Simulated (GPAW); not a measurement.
## How little is enough? Convergence of the optics of Al2O3 (Corundum)

Aim: the local-field cutoff that the static response and the spectrum of Al2O3 (Corundum) need.

Method: DFT, PBE, plane-wave PAW (GPAW data sets), scalar-relativistic, RPA, optical limit, in GPAW 26.7.0.

### 1. Starting point

The structure is trigonal, space group R-3c (No. 167). The conventional cell has a = 4.760 Å, b = 4.760 Å, c = 12.996 Å, α = 90.00°, β = 90.00°, γ = 120.00°. Nearest to Al lie 6 O at 1.85 to 1.97 Å. Nearest to O lie 4 Al at 1.85 to 1.97 Å. Farther neighbours and most contacts between anions are not listed.

### 2. Ground state

The self-consistent density comes first; it also tells whether there is a gap, which decides the occupations and the need for a Drude term.

File gs.py:

```python
from ase import Atoms
from ase.dft.bandgap import bandgap
from gpaw import GPAW, PW, FermiDirac

atoms = Atoms(['Al', 'Al', 'Al', 'Al', 'O', 'O', 'O', 'O', 'O', 'O'],
              cell=[[2.380249999995, 1.374237978219, 4.331866666705],
                    [-2.380249999995, 1.374237978219, 4.331866666705],
                    [0.000000000000, -2.748475956489, 4.331866666689]],
              scaled_positions=[[0.852160000000, 0.852160000000, 0.852160000000],
                                [0.647840000000, 0.647840000000, 0.647840000000],
                                [0.147840000000, 0.147840000000, 0.147840000000],
                                [0.352160000000, 0.352160000000, 0.352160000000],
                                [0.056680000000, 0.750000000000, 0.443320000000],
                                [0.750000000000, 0.443320000000, 0.056680000000],
                                [0.443320000000, 0.056680000000, 0.750000000000],
                                [0.943320000000, 0.250000000000, 0.556680000000],
                                [0.250000000000, 0.556680000000, 0.943320000000],
                                [0.556680000000, 0.943320000000, 0.250000000000]],
              pbc=[True, True, True])
atoms.calc = GPAW(mode=PW(550), xc='PBE', kpts={'size': (6, 6, 6), 'gamma': True},
                  occupations=FermiDirac(0.05), maxiter=150, txt='gs.txt')
print('energy (eV)', atoms.get_potential_energy())
print('Fermi level (eV)', atoms.calc.get_fermi_level())
print('valence electrons', atoms.calc.get_number_of_electrons())
print('gap (eV)', bandgap(atoms.calc, output=None)[0])
print('direct gap (eV)', bandgap(atoms.calc, direct=True, output=None)[0])
atoms.calc.write('gs.gpw')
```

On the command line:

```
$ OMP_NUM_THREADS=1 python gs.py
```

Numbers of over 12 decimals in the logs are rounded to 6 here.

Log:

```text
__  _  _
 | _ |_)|_||  |
 |__||  | ||/\| - 26.7.0

Versions:
  Python: 3.12.14
  ASE:    3.29.0
  Numpy:  2.5.5
  Scipy:  1.18.1
  Libxc:  7.0.0

Input parameters:
  mode=PW(ecut=550.0),
  kpts=MonkhorstPack(size=(6, 6, 6), gamma=True),
  maxiter=150,
  occupations=Occupations(name='fermi-dirac', width=0.05, fixmagmom=False),
  xc=XC(name='PBE')

Diagonalizing LCAO Hamiltonian
Converting LCAO to pw mode

            Al
[...]
|         16 |         4.832 |     2.000 |
|         17 |         4.961 |     2.000 |
[...]
|         31 |        18.699 |     0.000 |
|         32 |        19.835 |     0.000 |

Gap: 6.210 eV
Transition (v -> c):
  (s=0, k=0, n=23, [0.00, 0.00, 0.00]) -> (s=0, k=0, n=24, [0.00, 0.00, 0.00])
No difference between direct/indirect transitions

--- standard output ---
energy (eV) -74.486086
Fermi level (eV) 7.651638
valence electrons 48.0
gap (eV) 6.210424
direct gap (eV) 6.210424
[key lines of the parts left out:]
Converged in 8 steps
Free energy:     -74.486086
dipole moment: (0.000000, 0.000000, -0.000004)  # |e|*Ang
```

Run time: 76 s. Hardware: 1 thread of Arm Neoverse V1, shared host; peak memory 0.24 GiB.

There is a gap, 6.21 eV on this mesh (points off the mesh can give less), so no carriers' term is needed.

### 3. Bands for the response

The response needs many more empty bands than the density does.

File nscf.py:

```python
from ase.dft.bandgap import bandgap
from gpaw import GPAW, FermiDirac

calc = GPAW('gs.gpw').fixed_density(kpts={'size': (7, 7, 7), 'gamma': True}, nbands=63, convergence={'bands': 57},
                                    occupations=FermiDirac(0.001), txt='nscf.txt')
print('gap (eV)', bandgap(calc, output=None)[0])
print('direct gap (eV)', bandgap(calc, direct=True, output=None)[0])
print('top band over the Fermi level (eV)', min(calc.get_eigenvalues(kpt=k)[56] for k in range(len(calc.get_ibz_k_points()))) - calc.get_fermi_level())
calc.write('full.gpw', mode='all')
```

On the command line:

```
$ OMP_NUM_THREADS=1 python nscf.py
```

Log:

```text
Diagonalizing LCAO Hamiltonian
Converting LCAO to pw mode
convergence criteria:
- Maximum integral of absolute [eigenst]ate change: 4e-08 eV^2 / valence electron
maximum number of iterations: 150

SCF iterations
|iter     |      energy | eigst |  dens |
|iter:   1||             | +2.94 |       |
|iter:   2||             | +1.76 |       |
|iter:   3||             | +0.64 |       |
[...]
|iter:  11||             | -6.41 |       |
|iter:  12||             | -7.07 |       |
|iter:  13||             | -7.50c|       |
SCF steps: 13
  __  _  _
 | _ |_)|_||  |
 |__||  | ||/\| - 26.7.0

Versions:
  Python: 3.12.14
  ASE:    3.29.0
  Numpy:  2.5.5
  Scipy:  1.18.1
  Libxc:  7.0.0

Input parameters:
  mode=PW(ecut=550.0),
  convergence={'bands': 57},
  gpts=array([28, 28, 28]),
  kpts=MonkhorstPack(size=(7, 7, 7), gamma=True),
  maxiter=150,
  nbands=63,
  occupations=Occupations(name='fermi-dirac', width=0.001, fixmagmom=False),
  parallel={},
  xc=XC(name='PBE')

--- standard output ---
gap (eV) 6.210424
direct gap (eV) 6.210424
top band over the Fermi level (eV) 22.763589
```

Run time: 4.8 min. Hardware: 1 thread; peak memory 0.4 GiB.

### 4. Dielectric function, RPA

Local fields let the induced charge screen the field inside the cell, which as a rule lowers ε, most along directions where the density is uneven.

File df.py:

```python
from gpaw.response.df import DielectricFunction

df = DielectricFunction('full.gpw', frequencies={'type': 'nonlinear', 'domega0': 0.03, 'omega2': 8},
                        ecut=50,
                        eta=0.12,
                        nbands=57,
                        txt='df.txt')
for direction in ['x', 'z']:
    df.get_dielectric_function(xc='RPA', direction=direction, filename=f'df_{direction}.csv')
```

On the command line:

```
$ OMP_NUM_THREADS=1 python df.py
```

Log:

```text
Using integrator: PointIntegrator
NonLinearFrequencyDescriptor(from 0.000 to 46.201 eV, 455 points)
Nonperiodic BCs:  [False False False]
Using integrator: PointIntegrator
NonLinearFrequencyDescriptor(from 0.000 to 46.201 eV, 455 points)
Nonperiodic BCs:  [False False False]

Calculating chi0 body with:
    Ground state adapter containing:
    Number of spins: 1
    Number of kpoints: 343
    Number of irreducible kpoints: 60
    Number of completely occupied states: 24
    Number of partially occupied states: 24

    Linear response parametrization:
    q_c: [0.0, 0.0, 0.0]
[...]
Calculating chi0 optical extensions with:
    Ground state adapter containing:
    Number of spins: 1
    Number of kpoints: 343
    Number of irreducible kpoints: 60
    Number of completely occupied states: 24
    Number of partially occupied states: 24

    Linear response parametrization:
    Number of frequency points: 455
    Planewave cutoff: 50.0
    Number of bands: 57
    Number of planewaves: 65
    Broadening (eta): 0.12
Integrating chi0 head and wings.

Symmetries of q_c:
    Direct symmetries (Uq -> q): 6
    Indirect symmetries (TUq -> q): 0
In total 6 allowed symmetries.

60 groups of equivalent kpoints. 82.507289% reduction.

Integral kind: spectral function wings
```

The job ended after 54 s (1 thread; peak memory 0.31 GiB).

The Im ε has structure finer than the step of the table below, so its rows give means over 0.25 eV, whole bins alone (the curve runs from 0 to 14.0 eV). Peaks (eV: height): E ∥ x 8.641: 1.70, 11.252: 5.10; E ∥ z 7.847: 1.60, 11.103: 4.62.

Sum at mesh points, not converged in k; values under the direct gap are tails of Lorentzian lines. Im ε against photon energy; means over each step:

```tsv
photon energy (eV)	E ∥ x	E ∥ z
0.25	8.3e-4	8.1e-4
0.50	0.00166	0.00162
0.75	0.00251	0.00245
1.00	0.00337	0.00329
1.25	0.00426	0.00416
1.50	0.00518	0.00505
1.75	0.00614	0.00599
2.00	0.00715	0.00698
2.25	0.00822	0.00802
2.50	0.00935	0.00913
2.75	0.0106	0.0103
3.00	0.0119	0.0116
3.25	0.0134	0.0131
3.50	0.0150	0.0147
3.75	0.0168	0.0165
4.00	0.0189	0.0185
4.25	0.0213	0.0208
4.50	0.0241	0.0237
4.75	0.0275	0.0270
5.00	0.0318	0.0313
5.25	0.0375	0.0371
5.50	0.0456	0.0456
5.75	0.0596	0.0610
6.00	0.0970	0.109
6.25	0.204	0.201
6.50	0.310	0.285
6.75	0.655	0.712
7.00	0.509	0.699
7.25	0.651	0.535
7.50	0.984	0.749
7.75	1.02	1.16
8.00	0.756	1.00
8.25	0.949	0.708
8.50	1.43	1.15
8.75	1.41	1.50
9.00	1.10	1.29
9.25	1.66	1.44
9.50	2.12	1.66
9.75	2.42	2.38
10.00	2.85	2.79
10.25	3.19	3.69
10.50	3.59	3.77
10.75	4.39	4.28
11.00	4.85	4.51
11.25	5.06	4.43
11.50	4.87	4.30
11.75	4.45	4.01
12.00	4.25	3.38
12.25	4.44	3.11
12.50	4.24	3.08
12.75	3.71	3.26
13.00	3.55	3.36
13.25	3.14	3.21
13.50	2.97	3.28
13.75	2.89	3.13
```

### 5. Local-field cutoff

This series holds local fields. The dielectric matrix grows with this cutoff, and its cost grows faster.

File df.py:

```python
from gpaw.response.df import DielectricFunction

df = DielectricFunction('full.gpw', frequencies={'type': 'nonlinear', 'domega0': 0.03, 'omega2': 8},
                        ecut=15,
                        eta=0.12,
                        nbands=57,
                        txt='df.txt')
for direction in ['x']:
    df.get_dielectric_function(xc='RPA', direction=direction, filename=f'df_{direction}.csv')
```

The other runs of the series differ from it in this setting alone.

```tsv
local-field cutoff	electronic dielectric constant ε∞ along x	against the last (%)	curve against the last (%)	time	memory (GiB)
15 eV	3.17	+3.97	9.1	5.7 min	0.26
25 eV	3.167	+3.86	8.9	5.7 min	0.27
35 eV	3.066	+0.53	4.5	5.7 min	0.28
50 eV	3.065	+0.50	4.6	5.7 min	0.31
70 eV	3.064	+0.47	3.7	5.8 min	0.54
90 eV	3.049	+0.00	0.0	5.9 min	0.85
```

The curve's departure is the area between Im ε of a run and of the last, over the area under the last, as far as both reach. Times are for 1 thread of Arm Neoverse V1, shared host, the bands' step included.

The runs together. Table of Im ε by photon energy; read off at these points:

```tsv
photon energy (eV)	15 eV	50 eV	90 eV
0.00	0	0	0
0.50	0.00174	0.00166	0.00162
1.00	0.00354	0.00337	0.00329
1.50	0.00543	0.00518	0.00506
2.00	0.00749	0.00714	0.00697
2.50	0.00979	0.00935	0.00912
3.00	0.0124	0.0119	0.0116
3.50	0.0156	0.0150	0.0146
4.00	0.0196	0.0189	0.0183
4.50	0.0248	0.0241	0.0233
5.00	0.0325	0.0317	0.0306
5.50	0.0460	0.0454	0.0435
6.00	0.0915	0.0925	0.0878
6.50	0.270	0.278	0.260
7.00	0.466	0.487	0.457
7.50	0.936	0.981	0.915
8.00	0.690	0.721	0.677
8.50	1.37	1.43	1.31
8.64	1.62	1.70	1.59
9.00	1.01	1.05	0.969
9.50	2.07	2.13	1.94
10.00	2.83	2.86	2.65
10.50	3.61	3.55	3.40
11.00	5.09	4.81	4.75
11.25	5.50	5.10	5.14
11.33	5.49	5.07	5.15
11.50	5.34	4.89	5.02
12.00	4.81	4.22	4.40
12.42	5.21	4.45	4.66
12.50	5.02	4.32	4.54
13.00	4.27	3.60	3.77
13.50	3.64	2.97	3.09
```

From 35 eV on, the result stays within 1 % of the last run, at 97 % of its time. The whole curve is within 5 % from 35 eV on.

### 6. Outcome

```json
{"local-field cutoff": "35 eV (3.066, 5.7 min)"}
```

**Reading.** Settings that hold the static response within 1 %: local-field cutoff: 35 eV. The cheapest run is off by 4.0 %. For the whole curve within 5 %: local-field cutoff: 35 eV. The other settings weren't varied here. Convergence concerns the numerics only. Excitons and phonon-assisted transitions are missing; PBE gaps are as a rule too small, which pulls the onset down and ε∞ up. In this version of GPAW the matrix elements of the optical limit are incomplete, which can lower ε − 1 by up to a tenth where first-row anions or d states rule, and shift it by more in d metals. In the base run the sum runs over mesh points 0.23 Å⁻¹ apart with no interpolation, so peaks are partly noise of the mesh and static values carry its error.

[Machine, clock and banner lines and Python warnings are left out of the logs.]

[Logs are printed without paths, hosts, clocks, repeated set-up lines and the standing remarks that a program may print on its own settings, such as how far it seeks lower states.]

[Hosts, paths, dates, database ids (printed as entryN), source tags and the programs' standing remarks are cut or masked in the printed files.]
